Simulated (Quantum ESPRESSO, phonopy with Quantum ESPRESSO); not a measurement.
# LiF (Fm-3m): phonons against volume, part 7 of 9

Aim: how the vibrations of LiF shift with volume, and the expansion that follows.

Experimental results on record:
- volume expansion coefficient 99.6 1e-6/K and heat capacity C_P per formula unit 42 J/mol/K near room temperature (given in “High-Throughput Prediction of Finite-Temperature Properties using the Quasi-Harmonic Approximation”, 2016, arXiv:1603.06924)
- volume expansion coefficient 106.5 1e-6/K near room temperature (given in “Descriptors for thermal expansion in solids”, 2017, arXiv:1701.03966)

Quantum ESPRESSO 7.5; DFT PBE+D3(BJ), scalar-relativistic, plane waves, GBRV ultrasoft pseudopotentials.

So far. Step 14 (Phonons, V/V0 1.015): The time given is that of the 2 pw.x runs on displaced cells behind this step, not all of which are shown. Step 15 (Ground state at this cell, V/V0 0.985): The run ends at a pressure of 1.16 GPa.

### Step 17. Born charges and dielectric tensor

In a polar crystal the Born charges and ε∞ give the long-range dipole term that a finite supercell misses.

Input file ph.in:

```
phonons
&INPUTPH
  prefix = 'x'
  outdir = './tmp'
  fildyn = 'x.dyn'
  tr2_ph = 1.0d-18
  epsil  = .true.
/
0.000000000 0.000000000 0.000000000
```

Input file scf.in:

```
&CONTROL
  calculation = 'scf'
  prefix      = 'x'
  outdir      = './tmp'
  pseudo_dir  = './pseudo'
  tprnfor     = .true.
  tstress     = .true.
/
&SYSTEM
  ibrav           = 0
  nat             = 2
  ntyp            = 2
  ecutwfc         = 45.0
  ecutrho         = 270.0
  occupations     = 'fixed'
  nbnd            = 7
  vdw_corr        = 'grimme-d3'
  dftd3_version   = 4
  dftd3_threebody = .false.
/
&ELECTRONS
  conv_thr         = 1.0d-12
  mixing_beta      = 0.7
  electron_maxstep = 100
/
ATOMIC_SPECIES
 Li      6.9400  Li.upf
 F      18.9984  F.upf
CELL_PARAMETERS angstrom
     0.000000000    1.988997614    1.988997614
     1.988997614    0.000000000    1.988997614
     1.988997614    1.988997614    0.000000000
ATOMIC_POSITIONS crystal
 Li     0.000000000   0.000000000   0.000000000
 F      0.500000000   0.500000000   0.500000000
K_POINTS automatic
 12 12 12 0 0 0
```

The run is started by

```bash
OMP_NUM_THREADS=1 mpirun -n 4 ph.x -nk 4 -in ph.in > ph.out
```

Output:

```text
[banner, memory and clock lines left out]
Program PHONON v.7.5

     ./tmp/x.save/

     IMPORTANT: XC functional enforced from input :
     Exchange-correlation= PBE
                           (   1   4   3   4   0   0   0)
     Any further DFT definition will be discarded
     Please, verify this is what you really want

     G-vector sticks info

     Reading collected, re-writing distributed wavefunctions in ./tmp/

     Number and degeneracy of irreps per q-point
       N         xq(1)         xq(2)         xq(3)   N irreps
[...]
freq (    1) =       0.921100 [THz] =      30.724582 [cm-1]
     freq (    2) =       0.921100 [THz] =      30.724582 [cm-1]
     freq (    3) =       0.921100 [THz] =      30.724582 [cm-1]
     freq (    4) =       9.768820 [THz] =     325.852757 [cm-1]
     freq (    5) =       9.768820 [THz] =     325.852757 [cm-1]
     freq (    6) =       9.768820 [THz] =     325.852757 [cm-1]
 **************************************************************************

     Mode symmetry, O_h (m-3m)  point group:

     freq (   1-   3) =         30.7  [cm-1]   --> T_1u G_15  G_4- I
     freq (   4-   6) =        325.9  [cm-1]   --> T_1u G_15  G_4- I
```

Elapsed: 19 s, on 4 MPI ranks of Arm Neoverse V2, shared host; 74 s of CPU time.

The Born charges sum to zero within 0.0031 e; the rest is removed before use. Acoustic frequencies in this log differ from zero by the error of the sum rule, which ph.x does not impose.

### Step 18. A displaced supercell

One atom (for the harmonic constants) or a pair of atoms (for the cubic ones) is moved by a few hundredths of an ångström; the forces on all atoms give a column of force constants. The threshold is tight because the forces are small.

System of this step: LiF. The cell holds 54 atoms: 27 Li and 27 F. Cell: a = 8.439 Å, b = 8.439 Å, c = 8.439 Å, α = 60.0°, β = 60.0°, γ = 60.0°. It derives from LiF, repeated 3×3×3.

Input file disp-00001.in:

```
&CONTROL
  calculation = 'scf'
  prefix      = 'x'
  outdir      = './tmp'
  pseudo_dir  = './pseudo'
  tprnfor     = .true.
  disk_io     = 'none'
/
&SYSTEM
  ibrav           = 0
  nat             = 54
  ntyp            = 2
  ecutwfc         = 45.0
  ecutrho         = 270.0
  occupations     = 'fixed'
  nbnd            = 137
  vdw_corr        = 'grimme-d3'
  dftd3_version   = 4
  dftd3_threebody = .false.
/
&ELECTRONS
  conv_thr         = 1.0d-11
  mixing_beta      = 0.7
  electron_maxstep = 100
/
ATOMIC_SPECIES
 Li      6.9400  Li.upf
 F      18.9984  F.upf
CELL_PARAMETERS angstrom
     0.000000000    5.966992842    5.966992842
     5.966992842    0.000000000    5.966992842
     5.966992842    5.966992842    0.000000000
ATOMIC_POSITIONS crystal
 Li     0.002370061   0.000000000   0.000000000
 Li     0.333333333   0.000000000   0.000000000
 Li     0.666666667   0.000000000   0.000000000
 Li     0.000000000   0.333333333   0.000000000
 Li     0.333333333   0.333333333   0.000000000
 Li     0.666666667   0.333333333   0.000000000
 Li     0.000000000   0.666666667   0.000000000
 Li     0.333333333   0.666666667   0.000000000
 Li     0.666666667   0.666666667   0.000000000
 Li     0.000000000   0.000000000   0.333333333
 Li     0.333333333   0.000000000   0.333333333
 Li     0.666666667   0.000000000   0.333333333
 Li     0.000000000   0.333333333   0.333333333
 Li     0.333333333   0.333333333   0.333333333
 Li     0.666666667   0.333333333   0.333333333
 Li     0.000000000   0.666666667   0.333333333
 Li     0.333333333   0.666666667   0.333333333
 Li     0.666666667   0.666666667   0.333333333
 Li     0.000000000   0.000000000   0.666666667
 Li     0.333333333   0.000000000   0.666666667
 Li     0.666666667   0.000000000   0.666666667
 Li     0.000000000   0.333333333   0.666666667
 Li     0.333333333   0.333333333   0.666666667
 Li     0.666666667   0.333333333   0.666666667
 Li     0.000000000   0.666666667   0.666666667
 Li     0.333333333   0.666666667   0.666666667
 Li     0.666666667   0.666666667   0.666666667
 F      0.166666667   0.166666667   0.166666667
 F      0.500000000   0.166666667   0.166666667
 F      0.833333333   0.166666667   0.166666667
 F      0.166666667   0.500000000   0.166666667
 F      0.500000000   0.500000000   0.166666667
 F      0.833333333   0.500000000   0.166666667
 F      0.166666667   0.833333333   0.166666667
 F      0.500000000   0.833333333   0.166666667
 F      0.833333333   0.833333333   0.166666667
 F      0.166666667   0.166666667   0.500000000
 F      0.500000000   0.166666667   0.500000000
 F      0.833333333   0.166666667   0.500000000
 F      0.166666667   0.500000000   0.500000000
 F      0.500000000   0.500000000   0.500000000
 F      0.833333333   0.500000000   0.500000000
 F      0.166666667   0.833333333   0.500000000
 F      0.500000000   0.833333333   0.500000000
 F      0.833333333   0.833333333   0.500000000
 F      0.166666667   0.166666667   0.833333333
 F      0.500000000   0.166666667   0.833333333
 F      0.833333333   0.166666667   0.833333333
 F      0.166666667   0.500000000   0.833333333
 F      0.500000000   0.500000000   0.833333333
 F      0.833333333   0.500000000   0.833333333
 F      0.166666667   0.833333333   0.833333333
 F      0.500000000   0.833333333   0.833333333
 F      0.833333333   0.833333333   0.833333333
K_POINTS automatic
 3 3 3 0 0 0
```

The run is started by

```bash
OMP_NUM_THREADS=1 mpirun -n 2 pw.x -nk 2 -in disp-00001.in > disp-00001.out
```

Output:

```text
[banner, memory and clock lines left out]
Program PWSCF v.7.5

     Message from routine setup:
     using ibrav=0 with symmetry is DISCOURAGED, use correct ibrav instead

     G-vector sticks info

     bravais-lattice index     =            0
     lattice parameter (alat)  =      15.9466  a.u.
     unit-cell volume          =    2867.4321 (a.u.)^3
     number of atoms/cell      =           54
     number of atomic types    =            2
     number of electrons       =       270.00
[...]
atom    1 type  1   force =    -0.00000000   -0.00231867   -0.00231867
     atom    2 type  1   force =    -0.00000000    0.00049021    0.00049021
     atom    3 type  1   force =    -0.00000000    0.00047848    0.00047848
[...]
atom   53 type  2   force =     0.00017264   -0.00010408   -0.00010408
     atom   54 type  2   force =    -0.00016981   -0.00010345   -0.00010345

     Total force =     0.003895     Total SCF correction =     0.000000
     Message from routine punch:
     Nothing written, as per user request (disk_io='none')
[key lines of the parts left out:]
!    total energy              =   -1711.56081876 Ry
convergence has been achieved in  13 iterations
```

Elapsed: 7.7 min, on 2 MPI ranks.

### Step 19. Phonons, V/V0 0.985

This step: DFT PBE+D3(BJ), scalar-relativistic, plane waves, GBRV ultrasoft pseudopotentials (phonopy with Quantum ESPRESSO 4.10.0 / 7.5).

Run time: 7.7 min. Hardware: 4 threads; 31 min of CPU time.

No mode is imaginary beyond numerical noise along the path. The highest zone-centre mode (no LO–TO term) moved by +4.1 % for a volume change of -1.5 %.

The time given is that of the 2 pw.x runs on displaced cells behind this step, not all of which are shown.

### Step 20. Ground state at this cell, V/V0 1.03

A tight ground state at this cell gives the energy and pressure of this member.

This step: DFT PBE+D3(BJ), scalar-relativistic, plane waves, GBRV ultrasoft pseudopotentials (Quantum ESPRESSO 7.5).

System of this step: LiF. It takes space group Fm-3m (No. 225, cubic). The conventional cell has a = 4.038 Å, b = 4.038 Å, c = 4.038 Å, α = 90.00°, β = 90.00°, γ = 90.00°. Nearest to Li lie 6 F at 2.02 Å. F has 6 Li at 2.02 Å nearest. Farther neighbours and most contacts between anions are not listed.

Edit scf.in of step 17 so:

```diff
@@ -29,5 +29,5 @@
 CELL_PARAMETERS angstrom
-     0.000000000    1.988997614    1.988997614
-     1.988997614    0.000000000    1.988997614
-     1.988997614    1.988997614    0.000000000
+     0.000000000    2.018837021    2.018837021
+     2.018837021    0.000000000    2.018837021
+     2.018837021    2.018837021    0.000000000
 ATOMIC_POSITIONS crystal
```

The run is started by

```bash
OMP_NUM_THREADS=1 mpirun -n 4 pw.x -nk 4 -in scf.in > scf.out
```

Output:

```text
[banner, memory and clock lines left out]
Program PWSCF v.7.5

     Message from routine setup:
     using ibrav=0 with symmetry is DISCOURAGED, use correct ibrav instead

     G-vector sticks info

     bravais-lattice index     =            0
     lattice parameter (alat)  =       5.3953  a.u.
     unit-cell volume          =     111.0530 (a.u.)^3
     number of atoms/cell      =            2
     number of atomic types    =            2
     number of electrons       =        10.00
[...]
atom    2 type  2   force =     0.00000000    0.00000000    0.00000000

     Total force =     0.000000     Total SCF correction =     0.000000

     Computing stress (Cartesian axis) and pressure

          total   stress  (Ry/bohr**3)                   (kbar)     P=      -20.82
  -0.00014154  -0.00000000   0.00000000          -20.82       -0.00        0.00
   0.00000000  -0.00014154  -0.00000000            0.00      -20.82       -0.00
  -0.00000000   0.00000000  -0.00014154           -0.00        0.00      -20.82

     XML data file, charge density, pseudopotentials, collected wavefunctions
[key lines of the parts left out:]
!    total energy              =     -63.39097643 Ry
convergence has been achieved in  11 iterations
```

It took 2.1 s on 4 MPI ranks; 8 s of CPU time.

The run ends at a pressure of -2.08 GPa.

### Step 21. Ph1.030 field d3hess

Input file d3hess.in:

```
&INPUT
  prefix = 'x'
  outdir = './tmp'
  step   = 0.001
/
```

The run is started by

```bash
d3hess.x -in d3hess.in > d3hess.out
```

Output:

```text
[banner, memory and clock lines left out]
Program d3hess v.7.5

     ./tmp/x.save/

     IMPORTANT: XC functional enforced from input :
     Exchange-correlation= PBE
                           (   1   4   3   4   0   0   0)
     Any further DFT definition will be discarded
     Please, verify this is what you really want

     G-vector sticks info

     Differentiation step:           0.001000000000
     DFT-D3 version:    4
     DFT-D3 threebody: F
     Using a general (and memory consuming) algorithm for any q

 |G(force)| =   4.2986087800495317E-003  supercell gradient
[...]
|H(unit cell)| =   4.1265361535450645E-008
     Displacement step:    2   3  -1

 |G(force)| =   4.2985740317255348E-003  supercell gradient
 |G(force)| =   2.0635060979985593E-008  supercell gradient for atoms in the unit cell
 |G(force)| =   2.0635060979985593E-008  unit cell gradient
     Displacement step:    2   3   1

 |G(force)| =   4.2987513948744864E-003  supercell gradient
 |G(force)| =   2.4929097791906143E-008  supercell gradient for atoms in the unit cell
 |G(force)| =   2.4929097791906143E-008  unit cell gradient
 |H(unit cell)| =   4.1265361534691155E-008

     Writing Hessian on file: ./tmp/x.hess

Note: The following floating-point exceptions are signalling: IEEE_UNDERFLOW_FLAG
```

Wall time 2 s (1 thread).

### Step 22. Zone-centre response

In a polar crystal the Born charges and ε∞ give the long-range dipole term that a finite supercell misses.

ph.in is that of step 17.

scf.in is that of step 20.

The run is started by

```bash
OMP_NUM_THREADS=1 mpirun -n 4 ph.x -nk 4 -in ph.in > ph.out
```

Output:

```text
[banner, memory and clock lines left out]
Program PHONON v.7.5

     ./tmp/x.save/

     IMPORTANT: XC functional enforced from input :
     Exchange-correlation= PBE
                           (   1   4   3   4   0   0   0)
     Any further DFT definition will be discarded
     Please, verify this is what you really want

     G-vector sticks info

     Reading collected, re-writing distributed wavefunctions in ./tmp/

     Number and degeneracy of irreps per q-point
       N         xq(1)         xq(2)         xq(3)   N irreps
[...]
freq (    1) =       0.521143 [THz] =      17.383444 [cm-1]
     freq (    2) =       0.521143 [THz] =      17.383444 [cm-1]
     freq (    3) =       0.521143 [THz] =      17.383444 [cm-1]
     freq (    4) =       8.613863 [THz] =     287.327554 [cm-1]
     freq (    5) =       8.613863 [THz] =     287.327554 [cm-1]
     freq (    6) =       8.613863 [THz] =     287.327554 [cm-1]
 **************************************************************************

     Mode symmetry, O_h (m-3m)  point group:

     freq (   1-   3) =         17.4  [cm-1]   --> T_1u G_15  G_4- I
     freq (   4-   6) =        287.3  [cm-1]   --> T_1u G_15  G_4- I
```

Elapsed: 19 s, on 4 MPI ranks.

The Born charges sum to zero within 0.0034 e; the rest is removed before use. Acoustic frequencies in this log differ from zero by the error of the sum rule, which ph.x does not impose.

### Step 23. A displaced supercell

One atom (for the harmonic constants) or a pair of atoms (for the cubic ones) is moved by a few hundredths of an ångström; the forces on all atoms give a column of force constants. The threshold is tight because the forces are small.

System of this step: LiF. The cell holds 54 atoms: 27 Li and 27 F. Cell: a = 8.565 Å, b = 8.565 Å, c = 8.565 Å, α = 60.0°, β = 60.0°, γ = 60.0°. It derives from LiF, repeated 3×3×3.

Edit disp-00001.in of step 18 so:

```diff
@@ -29,7 +29,7 @@
 CELL_PARAMETERS angstrom
-     0.000000000    5.966992842    5.966992842
-     5.966992842    0.000000000    5.966992842
-     5.966992842    5.966992842    0.000000000
+     0.000000000    6.056511064    6.056511064
+     6.056511064    0.000000000    6.056511064
+     6.056511064    6.056511064    0.000000000
 ATOMIC_POSITIONS crystal
- Li     0.002370061   0.000000000   0.000000000
+ Li     0.002335030   0.000000000   0.000000000
  Li     0.333333333   0.000000000   0.000000000
```

The run is started by

```bash
OMP_NUM_THREADS=1 mpirun -n 2 pw.x -nk 2 -in disp-00001.in > disp-00001.out
```

Output:

```text
[banner, memory and clock lines left out]
Program PWSCF v.7.5

     Message from routine setup:
     using ibrav=0 with symmetry is DISCOURAGED, use correct ibrav instead

     G-vector sticks info

     bravais-lattice index     =            0
     lattice parameter (alat)  =      16.1859  a.u.
     unit-cell volume          =    2998.4316 (a.u.)^3
     number of atoms/cell      =           54
     number of atomic types    =            2
     number of electrons       =       270.00
[...]
atom    1 type  1   force =    -0.00000000   -0.00203072   -0.00203072
     atom    2 type  1   force =     0.00000000    0.00046987    0.00046987
     atom    3 type  1   force =    -0.00000000    0.00045898    0.00045898
[...]
atom   53 type  2   force =     0.00016886   -0.00010200   -0.00010200
     atom   54 type  2   force =    -0.00016600   -0.00010130   -0.00010130

     Total force =     0.003500     Total SCF correction =     0.000001
     Message from routine punch:
     Nothing written, as per user request (disk_io='none')
[key lines of the parts left out:]
!    total energy              =   -1711.55630674 Ry
convergence has been achieved in  11 iterations
```

Run time: 7.4 min. Hardware: 2 MPI ranks.

### Step 24. Phonons, V/V0 1.03

This step: DFT PBE+D3(BJ), scalar-relativistic, plane waves, GBRV ultrasoft pseudopotentials (phonopy with Quantum ESPRESSO 4.10.0 / 7.5).

The job ended after 9.3 min (4 threads).

Phonopy, LO-TO term from ph.x's tensors. The phonon branches at the labelled points (cm⁻¹):

| point | branch 1 | branch 2 | branch 3 | branch 4 | branch 5 | branch 6 |
| --- | --- | --- | --- | --- | --- | --- |
| Γ | 0 | 0 | 0 | 287 | 287 | 631 |
| halfway | 173 | 173 | 251 | 313 | 313 | 554 |
| X | 250 | 250 | 314 | 314 | 345 | 440 |
| halfway | 248 | 270 | 312 | 340 | 341 | 432 |
| U | 239 | 304 | 305 | 328 | 403 | 412 |
| jump to K | 239 | 304 | 305 | 328 | 403 | 412 |
| halfway | 155 | 202 | 266 | 274 | 331 | 583 |
| Γ | 0 | 0 | 0 | 287 | 287 | 631 |
| halfway | 135 | 135 | 254 | 283 | 283 | 616 |
| L | 205 | 205 | 282 | 282 | 383 | 589 |
| halfway | 225 | 265 | 297 | 326 | 368 | 511 |
| W | 264 | 312 | 312 | 358 | 384 | 384 |
| halfway | 258 | 274 | 336 | 336 | 337 | 425 |
| X | 250 | 250 | 314 | 314 | 345 | 440 |

The phonon branches as a text plot (rows in cm⁻¹):

```
    618 |****                    **************
    592 |    *                  *              *****
    565 |     **                                    *
    539 |                     **                     *
    513 |       **          **                        *
    486 |         *                                    *
    460 |          **      *
    434 |            ****                               *    ****
    408 |                **                              * **
    381 |                * ***                  ************
    355 |            ** *     **               *         ****  **
    329 |       ***** ********  *                     **** ******
    302 | ******** *********  ** *****       **     *********
    276 |*             **   ************************* **  ** **
    250 |     **   ********   **            *        *  **  *****
    223 |         *        ***   **               ******
    197 |    *  **            ***          *   ******
    171 |     **                             **
    145 |  ***                  *****    ** *
    118 |                        **
     92 |  **                      ***     *
     66 | *                        **   ***
     39 | *                          *  *
     13 |*                            **
         Γ           X  U|K            Γ         L        W     X
```

No mode is imaginary beyond numerical noise along the path. The highest zone-centre mode (no LO–TO term) moved by -8.0 % for a volume change of +3.0 %.

The time given is that of the 2 pw.x runs on displaced cells behind this step, not all of which are shown.

### Step 25. Ground state at this cell, V/V0 0.97

A tight ground state at this cell gives the energy and pressure of this member.

This step: DFT PBE+D3(BJ), scalar-relativistic, plane waves, GBRV ultrasoft pseudopotentials (Quantum ESPRESSO 7.5).

System of this step: LiF. The structure is cubic, space group Fm-3m (No. 225). The conventional cell has a = 3.958 Å, b = 3.958 Å, c = 3.958 Å, α = 90.00°, β = 90.00°, γ = 90.00°. Nearest to Li lie 6 F at 1.98 Å. Nearest to F lie 6 Li at 1.98 Å. Farther neighbours and most contacts between anions are not listed.

Edit scf.in of step 22 so:

```diff
@@ -29,5 +29,5 @@
 CELL_PARAMETERS angstrom
-     0.000000000    2.018837021    2.018837021
-     2.018837021    0.000000000    2.018837021
-     2.018837021    2.018837021    0.000000000
+     0.000000000    1.978849491    1.978849491
+     1.978849491    0.000000000    1.978849491
+     1.978849491    1.978849491    0.000000000
 ATOMIC_POSITIONS crystal
```

The run is started by

```bash
OMP_NUM_THREADS=1 mpirun -n 4 pw.x -nk 4 -in scf.in > scf.out
```

Output:

```text
[banner, memory and clock lines left out]
Program PWSCF v.7.5

     Message from routine setup:
     using ibrav=0 with symmetry is DISCOURAGED, use correct ibrav instead

     G-vector sticks info

     bravais-lattice index     =            0
     lattice parameter (alat)  =       5.2884  a.u.
     unit-cell volume          =     104.5839 (a.u.)^3
     number of atoms/cell      =            2
     number of atomic types    =            2
     number of electrons       =        10.00
[...]
atom    2 type  2   force =     0.00000000    0.00000000    0.00000000

     Total force =     0.000000     Total SCF correction =     0.000000

     Computing stress (Cartesian axis) and pressure

          total   stress  (Ry/bohr**3)                   (kbar)     P=       24.23
   0.00016474   0.00000000   0.00000000           24.23        0.00        0.00
   0.00000000   0.00016474   0.00000000            0.00       24.23        0.00
   0.00000000   0.00000000   0.00016474            0.00        0.00       24.23

     XML data file, charge density, pseudopotentials, collected wavefunctions
[key lines of the parts left out:]
!    total energy              =     -63.39094830 Ry
convergence has been achieved in  13 iterations
```

It took 2.4 s on 4 MPI ranks; 9 s of CPU time.

The run ends at a pressure of 2.42 GPa.

(Continued in part 8 of 9.)

[Logs are printed without paths, hosts, clocks, repeated set-up lines and the standing remarks that a program may print on its own settings, such as how far it seeks lower states.]

[Hosts, paths, dates, database ids (printed as entryN), source tags and the programs' standing remarks are cut or masked in the printed files.]

[A step with changed settings may run another functional than the one named; its input shows which.]

[Pressures of single members of a volume series are the stress at the run's cutoff; with an incomplete basis they can lie off −dE/dV of the same runs, and they are not shown converged.]
